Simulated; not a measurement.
# Angle-resolved view of the (211) face of bcc W (8-atom slab), part 4 of 4

Aim: the bands that angle-resolved photoemission would see on the (211) face of bcc W (8-atom slab), and the vacuum level.

DFT, r2SCAN, plane-wave PAW, default files, scalar-relativistic (the session's first sound run).

So far, work function, upper face (eV): step 3 (relaxation, r2SCAN) 4.30; step 4 (bands by layer, r2SCAN) 4.30; step 6 (with LDA) 4.58.

## (7) Spin texture

This step: DFT, r2SCAN, plane-wave PAW, default files, with spin-orbit coupling.

Spinor states on a small grid round the zone centre. With an inversion centre and no moments every level is a pair of opposite spins, so no net spin is expected.

Contents of input.yaml:

```yaml
crystal:
  lattice:
    - [5.2480446539, 0.0, 0.0]
    - [-6.6793295595, 2.3372784635, 0.0]
    - [0.0, 0.0, 22.0438549764]
  atoms:
    - { symbol: W, position: [0.7806659009, 0.7806659009, 0.6972650927] }
    - { symbol: W, position: [0.4257255658, 0.9257255658, 0.6472197509] }
    - { symbol: W, position: [0.0746276126, 0.0746276126, 0.5881390835] }
    - { symbol: W, position: [0.7499999998, 0.2499999998, 0.529304749] }
    - { symbol: W, position: [0.4166666668, 0.4166666668, 0.470695251] }
    - { symbol: W, position: [0.0920390541, 0.5920390541, 0.4118609165] }
    - { symbol: W, position: [0.7409411009, 0.7409411009, 0.3527802491] }
    - { symbol: W, position: [0.3860007658, 0.8860007658, 0.3027349073] }
kpoints:
  mp_grid: { grid: [22, 22, 1] }
  band_path:
    path:
      - [-0.2088131, 0.1727647, 0.0]
      - [-0.1566098, 0.1063242, 0.0]
      - [-0.1044065, 0.0398837, 0.0]
      - [-0.0522033, -0.0265568, 0.0]
      - [0.0, -0.0929974, 0.0]
      - [0.0522033, -0.1594379, 0.0]
      # [... 73 more points ...]
      - [0.1566098, -0.1063242, 0.0]
      - [0.2088131, -0.1727647, 0.0]
    npoints: 1
scf:
  occupations: { method: fermi_dirac, width: 0.05 }
  n_extra_bands: 20
hamiltonian:
  xc: r2scan
  pseudopotentials: { kind: paw_fr }
output:
  forces: true
  write_potential: true
  volumetric_format: []
  fatbands: true
magnetization:
  noncollinear: true
  spin_orbit: true
```

On the command line:

```console
> dft run input.yaml --threads 4 --pin off --max-ram 8192MiB --backend cpu --events-out ev --progress --plain --runs-dir out
```

Numbers of over 12 decimals in the logs are rounded to 6 here.

The program printed:

```text
basis.fft_grid_basis auto: the FFT boxes are laid along the combinations [[1, 1, 0], [-2, -1, 0], [0, 0, 1]] of the cell's own vectors, 2.741, 4.476 and 22.044 Å long. The dense box has 20×36×162 points. Along the cell's own vectors, as sized, it would have 40×54×162, 3.00 times as many. basis.fft_grid_basis: typed keeps the cell's own vectors: state it where this run's energies or levels are differenced outside the  [...]
scf.n_extra_bands = 20 over 112 filled bands (N_el = 112.0): the run solves 132 bands
Engine: dft, aarch64-unknown-linux-gnu
Pseudopotentials: kind: paw_fr
Pseudopotential: W, paw_fr, valence charge 14, recommended cutoff 500 eV (meta_gga), W.paw#standard-fr
Functional definition: r2SCAN
  parameter k0 = 0.174
  parameter k1 = 0.065
  parameter a1 = 4.9479
  exchange = r2scan_x(k0 = k0, k1 = k1, a1 = a1)
  correlation = r2scan_c
non-collinear run that drives no moment, with spin-orbit: no starting moment large enough to seed its density (crystal.atoms[].spin), no starting occupations that ask for one, no magnetisation constraint and no magnetic field, so the semilocal B_xc is pinned to zero
Crystal: 8 atoms, lattice volume = 270.393 Å³
Basis set: ecut = 500 eV, 6773 PW (Γ), FFT grids on a1+a2, −2a1−a2, a3, exchange–correlation on 80×144×648 points (64 copies of the dense FFT grid, shifted against one another)
Bands: 132, of which v1, the nominal top of the filled ones, is band 112 counted from 1 (111 counted from 0)
Symmetry: 4 space group operations + 4 with time reversal
Magnetic group: BNS 11.51 (UNI 58), of the structure as read, at distance tolerance 6.5e-5 Å
k-points: 144 of 484
Projection manifold: j_resolved (fully-relativistic pseudo-atomic orbitals)
Non-local potential: W, projectors of the file, l = 0: 3, l = 1: 4, l = 2: 4, l = 3: 2
PAW form: soft (Blöchl's): semilocal exchange-correlation on the pseudo side does not see the compensation charge
PAW frozen core: W, regenerated for the run's functional (the file was generated under x = pbe(κ = 0.804, μ = 0.219515), c = pbe(β = 0.066725))
PAW one-centre angular grid: W, 590 points (default); XC on 160 Gauss nodes
Initial density: superposition of atomic densities (neutral atoms: chi_scale 0, normalization atom)
Initial wavefunctions: pseudopotential atomic-orbital guess
Functional: x = r2scan, c = r2scan; τ floored in thin density (d = 2e-4 eV/Å³)
SCF iter   1: F=—  HF=-82981.407222 eV  |F-HF|=—  |Δ(HF+E_count)|=         —  Δρ=4.58e-2  dr2=2.94e1  dr2_τ=8.49e-2  dr2_m=0.00e0 (ungated)  ethr=3.10e-3  |M|=0.00e0 ∫|m|=0.00e0 μB  |m|>n=0.0e0 m-floor=0.0e0 τ_xc=0.0e0  β_m=0.30  ⟨swp⟩=9.5  Hψ=54925  notcnv=0  defer=52
preconditioner: auto → none  [metal: Δε(μ)=0.011 eV  Ē_g=5.233 eV  σ=0.050 eV  W_gap=0.05  n_scr=48 (ndim 8)  ℏωp=15.6 eV  f_vac=0.449  D(μ)=5.42/eV (n_scr^D=30)  sad-step TF]
[...]
SCF iter   6: F=—  HF=-82979.146239 eV  |F-HF|=—  |Δ(HF+E_count)|=   9.49e-2  Δρ=3.43e-3  dr2=5.63e-2  dr2_τ=1.15e-3  dr2_m=0.00e0 (ungated)  ethr=1.34e-3  |M|=0.00e0 ∫|m|=0.00e0 μB  |m|>n=0.0e0 m-floor=0.0e0 τ_xc=0.0e0  β_m=0.32  ⟨swp⟩=2.6  Hψ=13012  notcnv=0  defer=1048
SCF iter   7: F=—  HF=-82979.152499 eV  |F-HF|=—  |Δ(HF+E_count)|=   6.26e-3  Δρ=2.05e-3  dr2=2.56e-2  dr2_τ=5.66e-4  dr2_m=0.00e0 (ungated)  ethr=5.02e-5  |M|=0.00e0 ∫|m|=0.00e0 μB  |m|>n=0.0e0 m-floor=0.0e0 τ_xc=0.0e0  β_m=0.26  ⟨swp⟩=3.0  Hψ=15060  notcnv=0  defer=1040
SCF iter   8: F=—  HF=-82979.152018 eV  |F-HF|=—  |Δ(HF+E_count)|=   4.81e-4  Δρ=9.43e-4  dr2=1.25e-2  dr2_τ=6.69e-5  dr2_m=0.00e0 (ungated)  ethr=2.28e-5  |M|=0.00e0 ∫|m|=0.00e0 μB  |m|>n=0.0e0 m-floor=0.0e0 τ_xc=0.0e0  β_m=0.26  ⟨swp⟩=2.2  Hψ=12493  notcnv=0  defer=1038
SCF iter   9: F=—  HF=-82979.151275 eV  |F-HF|=—  |Δ(HF+E_count)|=   7.43e-4  Δρ=3.96e-4  dr2=7.37e-4  dr2_τ=1.11e-5  dr2_m=0.00e0 (ungated)  ethr=1.12e-5  |M|=0.00e0 ∫|m|=0.00e0 μB  |m|>n=0.0e0 m-floor=0.0e0 τ_xc=0.0e0  β_m=0.34  ⟨swp⟩=2.2  Hψ=11773  notcnv=0  defer=1030
SCF iter  10: F=—  HF=-82979.151324 eV  |F-HF|=—  |Δ(HF+E_count)|=   4.83e-5  Δρ=1.62e-4  dr2=6.13e-5  dr2_τ=1.37e-6  dr2_m=0.00e0 (ungated)  ethr=6.58e-7  |M|=0.00e0 ∫|m|=0.00e0 μB  |m|>n=0.0e0 m-floor=0.0e0 τ_xc=0.0e0  β_m=0.42  ⟨swp⟩=2.8  Hψ=13492  notcnv=0  defer=1008
SCF iter  11: F=—  HF=-82979.151566 eV  |F-HF|=—  |Δ(HF+E_count)|=   2.42e-4  Δρ=7.52e-5  dr2=7.21e-5  dr2_τ=3.10e-7  dr2_m=0.00e0 (ungated)  ethr=5.47e-8  |M|=0.00e0 ∫|m|=0.00e0 μB  |m|>n=0.0e0 m-floor=0.0e0 τ_xc=0.0e0  β_m=0.42  ⟨swp⟩=3.2  Hψ=18915  notcnv=0  defer=1008
SCF iter  12: F=—  HF=-82979.151566 eV  |F-HF|=—  |Δ(HF+E_count)|=   2.67e-7  Δρ=2.16e-5  dr2=7.69e-7  dr2_τ=1.68e-8  dr2_m=0.00e0 (ungated)  ethr=5.47e-8  |M|=0.00e0 ∫|m|=0.00e0 μB  |m|>n=0.0e0 m-floor=0.0e0 τ_xc=0.0e0  β_m=0.51  ⟨swp⟩=2.0  Hψ=10422  notcnv=0  defer=1008
SCF iter  13: F=—  HF=-82979.151567 eV  |F-HF|=—  |Δ(HF+E_count)|=   1.02e-6  Δρ=1.28e-5  dr2=4.03e-6  dr2_τ=1.75e-8  dr2_m=0.00e0 (ungated)  ethr=6.87e-10  |M|=0.00e0 ∫|m|=0.00e0 μB  |m|>n=0.0e0 m-floor=0.0e0 τ_xc=0.0e0  β_m=0.51  ⟨swp⟩=3.3  Hψ=19974  notcnv=0  defer=1008
SCF iter  14: F=—  HF=-82979.151567 eV  |F-HF|=—  |Δ(HF+E_count)|=   7.52e-8  Δρ=9.80e-6  dr2=2.91e-6  dr2_τ=1.13e-8  dr2_m=0.00e0 (ungated)  ethr=6.87e-10  |M|=0.00e0 ∫|m|=0.00e0 μB  |m|>n=0.0e0 m-floor=0.0e0 τ_xc=0.0e0  β_m=0.37  ⟨swp⟩=2.5  Hψ=13177  notcnv=0  defer=1008
SCF iter  15: F=—  HF=-82979.151567 eV  |F-HF|=—  |Δ(HF+E_count)|=   9.91e-8  Δρ=4.90e-6  dr2=8.64e-7  dr2_τ=4.86e-10  dr2_m=0.00e0 (ungated)  ethr=6.87e-10  |M|=0.00e0 ∫|m|=0.00e0 μB  |m|>n=0.0e0 m-floor=0.0e0 τ_xc=0.0e0  β_m=0.41  ⟨swp⟩=2.0  Hψ=10854  notcnv=0  defer=1008
SCF iter  16: F=-82979.151567 eV  HF=-82979.151567 eV  |F-HF|=2.80e-8  |Δ(HF+E_count)|=   2.25e-8  Δρ=1.48e-6  dr2=3.21e-8  dr2_τ=1.57e-10  dr2_m=0.00e0 (ungated)  ethr=8.93e-11  |M|=0.00e0 ∫|m|=0.00e0 μB  |m|>n=0.0e0 m-floor=0.0e0 τ_xc=0.0e0  ⟨swp⟩=25.5  Hψ=91057  notcnv=0
SCF 1 converged in 16 iterations: F = -82979.151567 eV  dr2 = 3.21e-8
  Residual-converged pass: ⟨swp⟩=3.6  Hψ=16985  notcnv=0  max |occ|·‖R‖ = 7.1e-9 eV (tolerance 1.0e-8 eV)  dr2=3.21e-8  dr2_τ=1.57e-10  dr2_m=0.00e0 (ungated)  dr2_onsite=2.37e-10  max |Δocc| = 6.0e-12
[...]
NSCF: frozen V_eff on 81 k-points
```

Elapsed: 36 min, on 4 threads of Arm Neoverse N1, shared host; peak memory 7.1 GiB.

The run was cut off at the time limit after its SCF cycle had converged; no result of it is taken.

## (8) What came out

| Item | Value |
| --- | --- |
| work function | 4.30 eV |
| states held at the top | -0.66 eV at Γ (48 % on each face); -1.51 eV at Γ (47 % on each face); -2.76 eV at (½,0) (49 % on each face); -2.77 eV at (½,0) (49 % on each face) |
| W 5d centre of the filled part above −10 eV, from the plotted curve, middle | -3.27 eV |
| W 5d centre of the filled part above −10 eV, from the plotted curve, layer 1 | -2.39 eV |
| W 5d centre of the filled part above −10 eV, from the plotted curve, layer 3 | -3.47 eV |

In words: The Fermi level of the (211) face of bcc W (8-atom slab) lies 4.30 eV below the vacuum. 4 levels of weight over 0.3 between −3.0 and 1.9 eV at the labelled points keep to the outer layers (over 36 % in the top region, under 6 % in the middle), as surface states do (in so thin a slab a quantum-well level with a node in the middle can look the same); of these the nearest to the zero is at -0.66 eV (Γ). At 21.2 eV the valence spectrum has its highest listed peaks within 10.8 eV at 2.6 eV (W 5d), 3.3 eV (W 5d) and 4.9 eV (W 5d). At 1486.7 eV the valence spectrum has its highest listed peaks within 11.1 eV at 2.6 eV (W 5d), 3.3 eV (W 5d) and 5.0 eV (W 5d). The shell named is the one with most of the intensity, cross sections included, not always the one with most states there. In the main run, from 1486.7 eV towards hard X-rays the W 6s share grows by 12 points, as its cross section falls more slowly with photon energy than those of the shells it gains on. With LDA, the work function moves from 4.30 to 4.58 eV. Small or evenly spaced maxima in the DOS and spectra can be ripples of the k-mesh or the slab's few quantum-well levels. Spin–orbit coupling is left out, which matters for the heavy atoms here. The slab's own atoms span 8.7 Å, so bulk bands appear as a few quantum-well levels, and states of the two faces can mix.

[Logs are printed without paths, hosts, clocks, repeated set-up lines and the standing remarks that a program may print on its own settings, such as how far it seeks lower states.]

[Hosts, paths, dates, database ids (printed as entryN), source tags and the programs' standing remarks are cut or masked in the printed files.]

[Maps of the electrostatic potential energy from the program leave out the sawtooth potential of an applied field or a dipole correction, so their vacuum need not be flat; work functions include it.]
